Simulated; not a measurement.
**Moving the knobs of a GW run on Cs2HgSe2 (Pbam)**

Aim: change settings of a G0W0 run on Cs2HgSe2 (Pbam) and see what moves.

Main program and level: unnamed code; G0W0 on PBE, plane waves, norm-conserving pseudopotentials.

## 1. Starting point

Symmetry: Pbam, No. 55, orthorhombic system. The conventional cell has a = 8.185 Å, b = 10.330 Å, c = 4.711 Å, α = 90.00°, β = 90.00°, γ = 90.00°. Cs has 6 Se at 3.66 to 3.72 Å and 1 Cs at 3.87 Å nearest. Nearest to Hg lie 2 Se at 2.41 Å. Se has 1 Hg at 2.41 Å and 6 Cs at 3.66 to 3.72 Å nearest. Farther neighbours and most contacts between anions are not listed.

Coordinates:

```cif
data_structure
_symmetry_space_group_name_H-M 'Pbam'
_symmetry_Int_Tables_number 55
_cell_length_a 8.1849
_cell_length_b 10.3302
_cell_length_c 4.7112
_cell_angle_alpha 90.000
_cell_angle_beta 90.000
_cell_angle_gamma 90.000
_cell_volume 398.34
loop_
_atom_site_label
_atom_site_type_symbol
_atom_site_symmetry_multiplicity
_atom_site_Wyckoff_symbol
_atom_site_fract_x
_atom_site_fract_y
_atom_site_fract_z
_atom_site_occupancy
Cs1 Cs 4 h 0.39222 0.83311 0.50000 1
Hg1 Hg 2 a 0.50000 0.50000 0.00000 1
Se1 Se 4 g 0.23025 0.59445 0.00000 1
```

The cell and positions come from the Crystallography Open Database and are kept as given unless a step says otherwise. Spin-orbit coupling is left out unless a step names it.

## 2. The base run: 2×2×2 mesh, 904 empty bands, screening to 100 eV, norm-conserving files

Now the one-shot GW correction: screening in the RPA, then the self-energy of the levels asked for. This step takes norm-conserving files.

File input.yaml:

```yaml
crystal:
  lattice:
    - [8.1849, 0.0, 0.0]
    - [0.0, 10.3302, 0.0]
    - [0.0, 0.0, 4.7112]
  atoms:
    - { symbol: Cs, position: [0.39222, 0.83311, 0.5] }
    - { symbol: Cs, position: [0.60778, 0.16689, 0.5] }
    - { symbol: Cs, position: [0.89222, 0.66689, 0.5] }
    - { symbol: Cs, position: [0.10778, 0.33311, 0.5] }
    - { symbol: Hg, position: [0.5, 0.5, 0.0] }
    - { symbol: Hg, position: [0.0, 0.0, 0.0] }
    - { symbol: Se, position: [0.23025, 0.59445, 0.0] }
    - { symbol: Se, position: [0.76975, 0.40555, 0.0] }
    - { symbol: Se, position: [0.73025, 0.90555, 0.0] }
    - { symbol: Se, position: [0.26975, 0.09445, 0.0] }
kpoints:
  mp_grid: { grid: [2, 2, 2] }
hamiltonian:
  xc: pbe
  pseudopotentials: { kind: nc }
scf:
  occupations: { method: fixed }
gw:
  n_empty_bands: 904
  ecut_chi: 100
  qp_bands: [v3, c3]
  qp_kpoints: band_edges
  screening: { model: contour_deformation }
```

On the command line:

```sh
> dft run input.yaml --threads 2 --pin off --max-ram 92160MiB --backend cuda --events-out ev --progress --plain --runs-dir out --devices 1 --max-vram 13GiB
```

Numbers of over 12 decimals in the logs are rounded to 6 here.

Output:

```text
GPUs: using 1 of 1 available (devices: 1).
Engine: dft, x86_64-unknown-linux-gnu
Pseudopotentials: kind: nc
Pseudopotential: Cs, nc, valence charge 9, recommended cutoff 680.284656 eV (normal), Cs.nc.paw
Pseudopotential: Hg, nc, valence charge 20, recommended cutoff 897.975746 eV (normal), Hg.nc.paw
Pseudopotential: Se, nc, valence charge 16, recommended cutoff 1170.089609 eV (normal), Se.nc.paw
Functional definition: PBE
  parameter kappa = 0.804
  parameter beta = 0.066725
  exchange = pbe_x(kappa = kappa, mu = beta*pi^2/3)
  correlation = pbe_c(beta = beta)
device memory: the entry about to start is reckoned to put 5.3 GiB on a device that reports 63.9 GiB free (of which the cap on the GPU budget leaves the run 13.0 GiB)
GPU FFT provider: cuFFT
GPU libraries: cuBLAS 13.8.2, cuFFT 12.4.0, cuSOLVER 12.3.4
Crystal: 10 atoms, lattice volume = 398.340 Å³
Basis set: ecut = 1170.089609 eV, 36187 PW (Γ)
Bands: 84, of which v1, the nominal top of the filled ones, is band 70 counted from 1 (69 counted from 0)
Symmetry: 8 space group operations
Space group: Pbam (ITA 55), of the structure as read, at distance tolerance 7.4e-5 Å
k-points: 8
Non-local potential: Cs, projectors of the file, l = 0: 2, l = 1: 2, l = 2: 2, l = 3: 2
Non-local potential: Hg, projectors of the file, l = 0: 2, l = 1: 2, l = 2: 2, l = 3: 1
Non-local potential: Se, projectors of the file, l = 0: 2, l = 1: 2, l = 2: 2
Initial density: superposition of atomic densities (chi_scale 0.1, normalization cell, long waves kept (reshape's long-wave potential 0.00 eV rms))
Initial wavefunctions: pseudopotential atomic-orbital guess
GPU buffer pool allocated for 622080 grid points (all kernels)
GPU transforms: local potential and band sums: pruned to the plane-wave sphere, on 96×120×54
Functional: x = pbe(κ = 0.804, μ = 0.219515), c = pbe(β = 0.066725)
SCF iter   1: F=—  HF=-24816.256105 eV  |F-HF|=—  |Δ(HF+E_count)|=         —  Δρ=4.52e-2  dr2=1.87e1  ethr=3.10e-3  ⟨swp⟩=5.5  Hψ=2248  notcnv=0  defer=92
preconditioner: auto → Resta (q_TF=auto, 2.292 Å⁻¹)  ε∞=3.9  [insulator: Δε(μ)=1.691 eV  Ē_g=9.495 eV  n_scr=76 (ndim 8)  ℏωp=16.2 eV  f_vac=0.020  ε∞_Penn≈3.9]
SCF iter   2: F=—  HF=-24810.579949 eV  |F-HF|=—  |Δ(HF+E_count)|=    5.68e0  Δρ=1.90e-2  dr2=3.23e0  ethr=3.10e-3  ⟨swp⟩=4.8  Hψ=1721  notcnv=0  defer=89
SCF iter   3: F=—  HF=-24809.289109 eV  |F-HF|=—  |Δ(HF+E_count)|=    1.29e0  Δρ=5.13e-3  dr2=3.24e-1  ethr=2.30e-3  ⟨swp⟩=3.6  Hψ=1225  notcnv=0  defer=89
SCF iter   4: F=—  HF=-24809.209787 eV  |F-HF|=—  |Δ(HF+E_count)|=   7.93e-2  Δρ=2.51e-3  dr2=3.86e-2  ethr=2.31e-4  ⟨swp⟩=4.8  Hψ=1323  notcnv=0  defer=96
SCF iter   5: F=—  HF=-24809.209268 eV  |F-HF|=—  |Δ(HF+E_count)|=   5.19e-4  Δρ=7.39e-4  dr2=3.32e-3  ethr=2.76e-5  ⟨swp⟩=3.6  Hψ=1313  notcnv=0  defer=96
[...]
SCF 1 converged in 9 iterations: F = -24809.212347 eV  dr2 = 8.98e-8
device memory: the entry about to start is reckoned to put 5.3 GiB (of the 5.8 GiB reckoned in all, the device holds 0.5 GiB already) on a device that reports 59.4 GiB free (of which the cap on the GPU budget leaves the run 12.5 GiB)
NSCF: frozen V_eff on 8 k-points
[...]
NSCF: frozen V_eff on 8 k-points
G₀W₀ screening: q 1/8
[... further progress lines ...]
SCF converged after 9 iterations
Free energy (F): -24809.212347 eV
Harris-Foulkes:  -24809.212347 eV  (|F-HF|=6.13e-8)
Internal energy: -24809.212347 eV  (E = F + TS)
E sigma→0 (E₀):  -24809.212347 eV
Fermi energy:    5.443421 eV
--- Per-component energies (eV) ---
  E_band       = -2896.211036
  E_kinetic    = 11681.280297
  E_local      = -24807.970202  (includes V_loc(G=0)·N_el)
  E_nonlocal   = -4312.805726
  E_hartree    = 9002.910963
  E_xc         = -4889.468279
  E_vxc        = -3462.537274  (∫ρ·V_xc dr)
  E_ewald      = -11483.159401
  E_smearing   = -0.000000  (= −TS)
  E_closure    = 0.000000  (closes the sum)
  Σ components = -24809.212347   (vs F -24809.212347, Δ=0.00e0)
--- Band table (eV; the first three rows and the last of 8) ---
  k-point 0: bands = [... 66 lower, 5.1017, 5.2584, 5.3812, 5.4164, 7.4313, 8.2914, 8.5504, 9.1322, ... 10 higher]
  k-point 1: bands = [... 66 lower, 4.7415, 4.8634, 4.9019, 5.1386, 8.2290, 8.2627, 8.2854, 8.4342, ... 10 higher]
  k-point 2: bands = [... 66 lower, 4.9305, 4.9305, 5.4074, 5.4074, 7.9051, 7.9051, 8.8885, 8.8885, ... 10 higher]
  k-point 7: bands = [... 66 lower, 4.7660, 4.7660, 5.3454, 5.3454, 7.8266, 7.8266, 8.6031, 8.6031, ... 10 higher]
--- G₀W₀: contour deformation, 7 samples at zero and on the imaginary axis and 1 off it, 8 q-points, 904 empty bands' worth ---
  eigenvalues of the whole cell's RPA ε∞ on this k-mesh (on a slab, of 1 + 4πα/V) = 3.6340, 3.6792, 4.6460; static W/v taken at q = 0 is 0.255417
  gw.qp_kpoints: band_edges: 8 of 8 stored k-points solved, in 1 pass; an edge of the gap read off the rows below is read off those points alone
    ik  band        ε_KS         Σx   Σc(E_QP)       V_xc       Z   E_QP_lin       E_QP  E_QP is
     0    68      5.2584   -17.5303     2.0801   -14.5313  0.7487     4.3168     4.3394  root
     0    69      5.3812   -17.5636     2.1846   -14.4320  0.7479     4.4100     4.4341  root
     0    70      5.4164   -17.7230     2.1888   -14.5863  0.7484     4.4446     4.4685  root
     0    71      7.4313    -9.4569    -2.9340   -12.8614  0.8015     7.9048     7.9019  root
     0    72      8.2914    -5.0992    -3.1559    -8.5249  0.8070     8.5624     8.5613  root
     0    73      8.5504   -10.6204    -3.2726   -14.5672  0.7836     9.2335     9.2246  root
     1    68      4.8634   -16.9485     2.1377   -13.8463  0.7451     3.8685     3.8988  root
     1    69      4.9019   -17.1278     2.1322   -14.0268  0.7464     3.9035     3.9333  root
[...]
7    70      5.3454   -17.5494     2.0463   -14.5889  0.7502     4.4094     4.4312  root
     7    71      7.8266    -4.9774    -3.0867    -8.3156  0.8074     8.0791     8.0781  root
     7    72      7.8266    -4.9774    -3.0867    -8.3156  0.8074     8.0791     8.0781  root
     7    73      8.6031   -10.3562    -3.3277   -14.3829  0.7855     9.3118     9.3022  root
```

The job ended after 80 s (1 × NVIDIA H100 80GB HBM3 (shared by 6 runs) with 2 threads of AMD EPYC 7R13 (Zen 3), shared host; peak memory 8.1 GiB; 2 min of CPU time).

In the SCF lines HF is the Harris–Foulkes energy and dr2 the Hartree energy of the density residual, in eV; the loop may stop once dr2 is under the threshold and the program's other checks hold. Hψ counts applications of the Hamiltonian.

This step gave:

```
bands summed                                 : 974
RPA ε∞ on this mesh (eigenvalues)            : 3.634, 3.679, 4.646
plane waves in the screening matrix          : 923
q-points in the mesh                         : 8
G0W0 gap on the mesh                         : 3.398 eV
k of the valence top                         : -0.5, 0, 0
k of the conduction bottom                   : 0, 0, 0
starting gap on the mesh                     : 1.988 eV
Z at the valence top                         : 0.7492
Z at the conduction bottom                   : 0.8015
least direct G0W0 gap on the computed points : 3.433 eV
```

The gap on the mesh goes from 1.99 eV to 3.40 eV, a correction of +1.41 eV. Between the two edge states, bare exchange in place of the xc potential would open the gap by 6.51 eV, and correlation takes back 5.10 eV.

## 3. Variant: static remainder

input.yaml: that of step 2 with these lines changed.

```diff
@@ -24,3 +24,3 @@
 gw:
-  n_empty_bands: 904
+  n_empty_bands: 420
   ecut_chi: 100
@@ -29 +29,2 @@
   screening: { model: contour_deformation }
+  static_remainder: true
```

Output:

```text
Warning: gw takes pair_densities: pseudo, which can misplace gaps by tens of per cent, since gw.static_remainder lacks the terms of the atoms
GPUs: using 1 of 1 available (devices: 1).
[...]
GPU FFT provider: cuFFT
GPU libraries: cuBLAS 13.8.2, cuFFT 12.4.0, cuSOLVER 12.3.4
Crystal: 10 atoms, lattice volume = 398.340 Å³
Basis set: ecut = 1170.089609 eV, 36187 PW (Γ)
Bands: 84, of which v1, the nominal top of the filled ones, is band 70 counted from 1 (69 counted from 0)
[... 1 set-up line left out ...]
[...]
k-points: 8
[...]
GPU buffer pool allocated for 622080 grid points (all kernels)
[...]
SCF iter   1: F=—  HF=-24816.256105 eV  |F-HF|=—  |Δ(HF+E_count)|=         —  Δρ=4.52e-2  dr2=1.87e1  ethr=3.10e-3  ⟨swp⟩=5.5  Hψ=2248  notcnv=0  defer=92
[...]
SCF iter   9: F=-24809.212347 eV  HF=-24809.212347 eV  |F-HF|=6.13e-8  |Δ(HF+E_count)|=   7.55e-7  Δρ=5.34e-6  dr2=8.98e-8  ethr=7.14e-11  ⟨swp⟩=19.0  Hψ=5270  notcnv=0
SCF 1 converged in 9 iterations: F = -24809.212347 eV  dr2 = 8.98e-8
[...]
NSCF: frozen V_eff on 8 k-points
[...]
G₀W₀ screening: q 1/8
[... further progress lines ...]
SCF converged after 9 iterations
Free energy (F): -24809.212347 eV
[...]
Internal energy: -24809.212347 eV  (E = F + TS)
E sigma→0 (E₀):  -24809.212347 eV
Fermi energy:    5.443421 eV
[...]
--- Band table (eV; the first three rows and the last of 8) ---
  k-point 0: bands = [... 66 lower, 5.1017, 5.2584, 5.3812, 5.4164, 7.4313, 8.2914, 8.5504, 9.1322, ... 10 higher]
  k-point 1: bands = [... 66 lower, 4.7415, 4.8634, 4.9019, 5.1386, 8.2290, 8.2627, 8.2854, 8.4342, ... 10 higher]
  k-point 2: bands = [... 66 lower, 4.9305, 4.9305, 5.4074, 5.4074, 7.9051, 7.9051, 8.8885, 8.8885, ... 10 higher]
  k-point 7: bands = [... 66 lower, 4.7660, 4.7660, 5.3454, 5.3454, 7.8266, 7.8266, 8.6031, 8.6031, ... 10 higher]
[...]
static-remainder magnitude (band-truncation diagnostic): 0.5808 eV
[...]
0    68      5.2584   -16.8909     2.4473   -12.9836  0.7497     3.7293     3.7984  root
     0    69      5.3812   -17.1131     2.5791   -13.0336  0.7492     3.8071     3.8808  root
     0    70      5.4164   -17.2458     2.5850   -13.1519  0.7497     3.8339     3.9074  root
     0    71      7.4313    -8.1231    -2.8838   -11.0914  0.8026     7.5159     7.5158  root
     0    72      8.2914    -4.3908    -3.1618    -7.7538  0.8075     8.4933     8.4927  root
     0    73      8.5504    -9.3969    -3.1305   -12.7017  0.7850     8.7251     8.7246  root
     1    68      4.8634   -16.2633     2.4685   -12.3717  0.7461     3.3573     3.4403  root
     1    69      4.9019   -16.4116     2.4614   -12.5180  0.7474     3.3879     3.4697  root
[...]
7    70      5.3454   -16.9547     2.4167   -13.0779  0.7513     3.8179     3.8853  root
     7    71      7.8266    -4.3831    -3.0643    -7.5971  0.8079     7.9766     7.9762  root
     7    72      7.8266    -4.3831    -3.0643    -7.5971  0.8079     7.9766     7.9762  root
     7    73      8.6031    -9.1264    -3.2049   -12.5564  0.7868     8.8291     8.8282  root
```

Run time: 83 s. Hardware: 1 × NVIDIA H100 80GB HBM3 (shared by 6 runs) with 2 threads; peak memory 5.1 GiB; 2.3 min of CPU time.

Against the base:

```tsv
setting	base	variant
empty bands	904	420
static remainder	-	true
```

```tsv
quantity	variant	base
starting gap on the mesh	1.988	1.988
G0W0 gap on the mesh	3.578	3.398
least direct G0W0 gap on the computed points	3.608	3.433
Z at the valence top	0.750	0.749
Z at the conduction bottom	0.803	0.802
```

## 4. Results

| Item | Value |
| --- | --- |
| base | 3.40 eV, 80 s |
| static remainder | 3.58 eV, 83 s |

**Reading.** Static remainder: the gap moves by +0.18 eV; such settings are too crude to quote. The variant differs from the base in empty bands and static remainder together, so the change can't be laid to one of them. This option needs pseudo pair densities, which the log warns can misplace gaps. All runs here use a coarse mesh and modest cutoffs; they test settings and are not final values. The 2×2×2 mesh is coarse for this cell (its supercell is 9 Å along the shortest edge). The RPA ε∞ on it, from the PBE start, is 3.63, 3.68 and 4.65; such meshes misread the long-range screening, most where the gap is narrow. The many-body steps are scalar-relativistic: spin-orbit coupling is not in them.

[Paths, hosts, dates, memory and timing lines, banners, echoed tables and standing remarks are left out of the program output.]

[Logs are printed without paths, hosts, clocks, repeated set-up lines and the standing remarks that a program may print on its own settings, such as how far it seeks lower states.]

[Runs of the session that timed out or met a known fault of the program may be left out.]

[Cells called generated may have been cut or substituted from an entry of the Crystallography Open Database or the Materials Project.]

[Hosts, paths, dates, database ids (printed as entryN), source tags and the programs' standing remarks are cut or masked in the printed files.]
